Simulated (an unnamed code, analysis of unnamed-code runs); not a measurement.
# Charge state −1 of C_N in AlN (P6_3mc), part 2 of 2

One charge state (−1) of a substitutional impurity in AlN (P6_3mc), run in a cell of 192 host atoms with 1 N taken out and 1 C put in.

unnamed code; plane-wave PAW DFT, LDA; relaxation and single points of a defect supercell at fixed charge in a uniform background.

So far: Starting point; Geometry, LDA.

## Step 3: Single point

Level of this step: plane-wave PAW DFT, LDA; single point of a charged defect supercell on the structure relaxed with LDA (unnamed code).

This run also reports how far each state near the gap is spread.

qm1.point/input.yaml reads:

```yaml
crystal:
  checkpoint: "../qm1.relax_smeared.run"
  host: checkpoint
total_charge: -1
basis:
  ecutwfc: 420
  xc_grid: 2
hamiltonian:
  xc: lda
kpoints:
  mp_grid: { grid: [1, 1, 1] }
scf:
  occupations: { method: fermi_dirac, width: 0.01 }
  max_iter: 60
output:
  forces: true
  eigenvalues: true
  charged_corrections:
    epsilon: [4.5, 4.5, 4.73]
    static_epsilon: [8.21, 8.21, 9.77]
    defect_position: [0.333333, 0.166667, 0.459664]
  eigenstates: { localisation: true }
  populations: true
  band_densities: [{ bands: [v1, v1] }, { bands: [c1, c1] }]
  write_density: true
  write_potential: true
  volumetric_format: npy
checkpoint:
  write: "../qm1.point.run"
  compress: false
  write_wavefunctions: false
  write_every: 100000
```

Command:

```bash
> dft run input.yaml --threads 4 --pin off --max-ram 14131MiB --backend cpu --events-out ev --progress --plain --runs-dir out
```

Numbers of over 12 decimals in the logs are rounded to 6 here.

The program printed:

```text
[...]
Warning: the atoms were moved onto the symmetric positions of the space group found under crystal.symmetry.tolerance 1.0e-5 (fractional; [...]
crystal.checkpoint: the structure is that of <dir>, a `relax` run, at its step 5: its result, under lda at a charge of -1 e; 192 atoms read, 0 with a starting moment; no density is read with it (checkpoint.read); crystal.structure_sha256 for this input is
[...]
Crystal: 192 atoms, lattice volume = 1960.459 Å³
Basis set: ecut = 420 eV, 38359 PW (Γ), exchange–correlation on 180×180×200 points (8 copies of the dense FFT grid, shifted against one another)
Bands: 576, of which v1, the nominal top of the filled ones, is band 384 counted from 1 (383 counted from 0)
Symmetry: 6 space group operations
[...]
k-points: 1
[...]
SCF iter   1: F=—  HF=-85281.400910 eV  |F-HF|=—  |Δ(HF+E_count)|=         —  Δρ=9.92e-3  dr2=2.26e0  ethr=1.77e-3  ⟨swp⟩=6.0  Hψ=2626  notcnv=0  defer=61
[...]
SCF iter   8: F=-85280.672953 eV  HF=-85280.672953 eV  |F-HF|=3.74e-8  |Δ(HF+E_count)|=   1.26e-7  Δρ=1.03e-6  dr2=4.47e-8  ethr=1.30e-11  ⟨swp⟩=26.0  Hψ=5465  notcnv=0
SCF 1 converged in 8 iterations: F = -85280.672953 eV  dr2 = 4.47e-8
[...]
SCF converged after 8 iterations
Free energy (F): -85280.672953 eV
[...]
Internal energy: -85280.672953 eV  (E = F + TS)
E sigma→0 (E₀):  -85280.672953 eV
Fermi energy:    9.735960 eV
[...]
--- Forces (eV/Å), atoms counted from 1 ---
  atom   1  Al    -0.00003707    -0.00002140    -0.00124146
  atom   2  Al     0.00145885    -0.00060252    -0.00044791
  [... 1 atom left out ...]
  atom   4  N     -0.00138020    -0.00079686     0.00131155
  atom   5  Al     0.00031961     0.00018453     0.00167881
  [... 44 atoms left out ...]
  atom  50  Al     0.00000000    -0.00000000    -0.00205763
  [... 1 atom left out ...]
  atom  52  N      0.00138020    -0.00079686     0.00131155
  atom  53  Al    -0.00031961     0.00018453     0.00167881
  atom  54  Al    -0.00000000    -0.00000000     0.00559965
  atom  55  C     -0.00000000     0.00000000     0.00050921
  atom  56  N     -0.00138673     0.00080063    -0.00354842
  [... 7 atoms left out ...]
  atom  64  N     -0.00000000     0.00159371     0.00131155
  atom  65  Al    -0.00000000    -0.00036905     0.00167881
  [... 127 atoms left out ...]
  max |Σ_I F_I| component: 4.52e-6 eV/Å
[...]
F Makov-Payne    = n/a  (the rows are of the electrons' constant alone; dft place-levels tells what screens the charge)
[...]
--- Band table (eV) ---
[...]
--- Löwdin populations: 192 sites ---
  site symbol       q [e]
     0     Al      1.9240
     1     Al      1.9207
  [... 1 atom left out ...]
     3      N      6.0175
     4     Al      1.9758
  [... 44 atoms left out ...]
    49     Al      1.9797
  [... 1 atom left out ...]
    51      N      6.0175
    52     Al      1.9758
    53     Al      1.9137
    54      C      5.2693
    55      N      6.0222
  [... 7 atoms left out ...]
    63      N      6.0175
    64     Al      1.9758
  [... 127 atoms left out ...]
  spilling = 0.008128 (of n_electrons = 768.000000)
--- Band densities, each state counted as filled ---
  window                                       electrons  max residual (eV)  cut levels
  bands: [v1, v1]                               2.000000            6.0e-10           0
  bands: [c1, c1]                               2.000000             6.8e-5           0
```

Wall time 54 s (4 threads of Arm Neoverse V2, shared host); peak memory 2.8 GiB; 3.4 min of CPU time.

From eigenstates.tsv, first k-point; energies on the run's zero. The participation number counts the atoms that a state is spread over, of 192; bands count from 0.

```csv
spin,band,energy (eV),occupation,participation,largest share on,share
both,378,6.846,2.00,103.4,N4,0.02
both,379,6.846,2.00,103.4,N112,0.03
both,380,7.061,2.00,117.4,N59,0.01
both,381,7.912,2.00,4.7,C55,0.44
both,382,7.912,2.00,4.7,C55,0.44
both,383,7.932,2.00,4.9,C55,0.43
both,384,11.538,0.00,186.1,N36,0.01
both,385,11.996,0.00,154.3,Al33,0.01
both,386,12.003,0.00,156.1,Al37,0.01
both,387,12.003,0.00,156.1,Al13,0.01
both,388,12.012,0.00,156.2,Al178,0.01
```

Under LDA at the zone centre alone, the highest filled state is spread over 5 of 192 atoms, and the lowest empty one, 3.61 eV above it, is spread over 186 of 192 atoms.

Valence electrons by atom (Löwdin), nearest atoms first, with the excess over far atoms of the same element, which can also hold differences between inequivalent host sites (the log counts sites from 0):

```csv
atom,distance from the centre (Å),electrons,excess
C55,0.04,5.269,-
Al50,1.86,1.980,0.058
Al53,1.88,1.976,0.054
Al65,1.89,1.976,0.054
Al5,1.89,1.976,0.054
Al54,2.98,1.914,-0.008
N52,3.08,6.018,-0.002
N64,3.08,6.018,-0.002
```

Smooth density of the highest filled band in the ac plane at fractional y = 0.167, through the centre, with atoms of Al and N and C within 0.45 Å of it.

Values in Å⁻³, 13 rows by 16 columns, each cell a mean:
```
0.00 0.00 0.00 0.00 0.00 0.00 0.00 0.00 0.00 0.00 0.00 0.00 0.00 0.00 0.00 0.00
0.00 0.00 0.00 0.00 0.00 0.00 0.00 0.00 0.00 0.00 0.00 0.00 0.00 0.00 0.00 0.00
0.00 0.01 0.00 0.00 0.00 0.00 0.00 0.00 0.00 0.01 0.00 0.00 0.00 0.00 0.00 0.00
0.00 0.00 0.00 0.00 0.00 0.00 0.00 0.00 0.00 0.00 0.00 0.00 0.00 0.00 0.00 0.00
0.00 0.00 0.00 0.00 0.00 0.00 0.00 0.00 0.00 0.00 0.00 0.00 0.00 0.00 0.00 0.00
0.00 0.00 0.00 0.00 0.02 0.04 0.02 0.00 0.00 0.00 0.00 0.00 0.00 0.00 0.00 0.00
0.00 0.00 0.00 0.01 0.09 0.38 0.07 0.01 0.00 0.00 0.00 0.00 0.00 0.00 0.00 0.00
0.00 0.00 0.00 0.01 0.10 0.41 0.08 0.00 0.00 0.00 0.00 0.00 0.00 0.00 0.00 0.00
0.00 0.00 0.00 0.00 0.01 0.02 0.01 0.00 0.00 0.00 0.00 0.00 0.00 0.00 0.00 0.00
0.00 0.00 0.00 0.00 0.00 0.00 0.00 0.00 0.00 0.00 0.00 0.00 0.00 0.00 0.00 0.00
0.00 0.00 0.00 0.00 0.00 0.00 0.00 0.00 0.00 0.00 0.00 0.00 0.00 0.00 0.00 0.00
0.00 0.00 0.00 0.00 0.00 0.00 0.00 0.00 0.00 0.00 0.00 0.00 0.00 0.00 0.00 0.00
0.00 0.00 0.00 0.00 0.00 0.00 0.00 0.00 0.00 0.00 0.00 0.00 0.00 0.00 0.00 0.00
```
Columns run along a (12.4 Å), rows up along c (14.8 Å). Atoms in or near the plane, at fractional coordinates: Al at (0.08, 0.33), N at (0.08, 0.13), Al at (0.08, 0.67), N at (0.08, 0.46), Al at (0.08, 0.00), N at (0.08, 0.79), Al at (0.33, 0.33), N at (0.33, 0.13), Al at (0.33, 0.66), C at (0.33, 0.46), Al at (0.33, 0.00), N at (0.33, 0.79), Al at (0.58, 0.33), N at (0.58, 0.13) and more.

Smooth density of the lowest empty band in the ac plane at fractional y = 0.167, through the centre, with atoms of Al and N and C within 0.45 Å of it.

Ten steps, logarithmic in the rise over the least value, from '0' (0.00 × 1e-2 Å⁻³) to '9' (1.24 × 1e-2 Å⁻³), each cell a mean:
```
12333211023333211023332111134443110
24454311135554311134543211245554211
44334444554444554444334444444444444
33553355533553355423552355424542455
17997334337997234248996234169985243
25775234326875234326774244247873344
43212344443223444432223455532224555
44323333444334443333234444443234444
23333210022222210023333210123322110
24554310012332100134554211134432111
44444433211111123344444443333333334
22442222102332012222442234323431343
37986200035665200037896212058874121
16775111025664101125775122146763122
32222333200220123332222344322123344
43223332221111222343223333332223333
13332200023333100023333110123332110
24444211134554311134444211245543211
44433444444444444443344455544444555
42442245533442355423442455424542455
16997334337997234347985244269985244
15886234326886244337885244247873244
42222455542223455432223455432224455
43223443444334443443223333443334433
```
Columns run along a (12.4 Å), rows up along c (14.8 Å). Atoms in or near the plane, at fractional coordinates: Al at (0.08, 0.33), N at (0.08, 0.13), Al at (0.08, 0.67), N at (0.08, 0.46), Al at (0.08, 0.00), N at (0.08, 0.79), Al at (0.33, 0.33), N at (0.33, 0.13), Al at (0.33, 0.66), C at (0.33, 0.46), Al at (0.33, 0.00), N at (0.33, 0.79), Al at (0.58, 0.33), N at (0.58, 0.13) and more.

Electrostatic potential energy in the ac plane at fractional y = 0.167, through the centre, with atoms of Al and N and C within 0.45 Å of it. With pseudopotentials it is smooth inside the atoms' cores, unlike the true potential.

Values in eV, 13 rows by 16 columns, each cell a mean:
```
  2  -2   3   9   2  -2   2   9   2  -2   3   9   2  -2   3   9
  9   9   8   5   9   9   8   5   9   9   8   5   9   9   8   5
 -3 -33   0   3  -3 -32   0   3  -2 -33  -1   3  -3 -33   0   3
  3  -5   5  10   4  -6   5  10   3  -5   4  10   3  -5   4  10
 -2  -2  -1   9  -2  -2  -1   9  -2  -2  -1   8  -2  -2  -1   8
  9   8   9   9   9   7   9   9   9   8   9   8   9   8   9   8
  0 -18   3   2   1 -19   3   2   2 -18   1   1   0 -18   2   1
  3 -16   6  10   5 -14   6  10   4 -16   5  10   3 -16   5  10
 -3  -1  -2   9  -2  -1  -2   9  -3  -1  -2   9  -3  -2  -2   9
  6   1   7  10   7   2   7  10   6   1   7   9   6   1   7   9
  6   0   6   2   6   0   6   1   6   0   6   1   6  -1   6   1
 -1 -30   2   7  -1 -30   2   7  -1 -30   2   7  -1 -29   2   7
  0  -2   1   9   0  -2   1   9   0  -2   1   9   0  -2   1   9
```
Columns run along a (12.4 Å; values clipped at the 3rd and 97th percentile), rows up along c (14.8 Å). Atoms in or near the plane, at fractional coordinates: Al at (0.08, 0.33), N at (0.08, 0.13), Al at (0.08, 0.67), N at (0.08, 0.46), Al at (0.08, 0.00), N at (0.08, 0.79), Al at (0.33, 0.33), N at (0.33, 0.13), Al at (0.33, 0.66), C at (0.33, 0.46), Al at (0.33, 0.00), N at (0.33, 0.79), Al at (0.58, 0.33), N at (0.58, 0.13) and more.

From the caveats of place-levels on the LDA run of this state at the zone centre alone, each cut to its opening words:

- charge −1: it parts from the run at its places by a charge that spreads by about 2.7 Å along one vector (2.6 Å or more is wide), by its potential at epsilon [4.5, 4.5, [...]
- charge −1: its only k-point is the zone centre, where a defect's energies can be off by tenths of an eV or more

## Step 4: Summary of results

- charge: −1
- total moment: none, the run has no spin polarisation
- energy gained in the first finished relaxation of this state as set up: 5.59 eV, from the randomly displaced start
- largest displacement from the ideal sites: 0.08 Å
- neighbours of C55: Al 1.87, Al 1.87, Al 1.87, Al 1.90, Al 2.94, N 3.07, N 3.07, N 3.07, N 3.11, N 3.11, N 3.11, N 3.12, N 3.12, N 3.12 Å
- move of C55 off its site: 0.04 Å
- highest filled state at the first k-point: spread over 5 of 192 atoms
- lowest empty state at the first k-point: 3.61 eV above it, spread over 186 of 192 atoms

**Reading.** At charge −1 the cell relaxes by 5.59 eV from its start (a figure that depends in part on that start) in its first finished relaxation; after the last one (LDA) atoms stand up to 0.08 Å from the ideal sites; at the first k-point the highest filled state is spread over 5 of 192 atoms and the lowest empty one lies 3.61 eV above it. place-levels (LDA) holds charge −1 at 0 μB, and puts (0/−1) at 0.92 eV above the valence top, with a gap of 4.41 eV. The energy fell by 5.589 eV from the randomly displaced start; against the sites as typed, Al54 ends farthest off, by 0.08 Å, once the mean shift is taken out. Against a neutral run at the same places, place-levels reads the difference in charge as wide (2.69 Å where it is widest against the cell, wide from 2.57 Å); the carrier so read can be that of either run. Limits: sampling at the zone centre alone can move energies of charged and open-shell states by tenths of an eV or more in cells of this size; LDA makes the gap too small and tends to spread out bound carriers.

[Logs are printed without paths, hosts, clocks, repeated set-up lines and the standing remarks that a program may print on its own settings, such as how far it seeks lower states.]

[Hosts, paths, dates, database ids (printed as entryN), source tags and the programs' standing remarks are cut or masked in the printed files.]

[A defect's name tells the site on which it was built; relaxed atoms can leave that site.]

[For some hosts the program warned that the k-mesh of the response run may be too coarse for force constants and the static dielectric constant; such warnings are not shown here.]
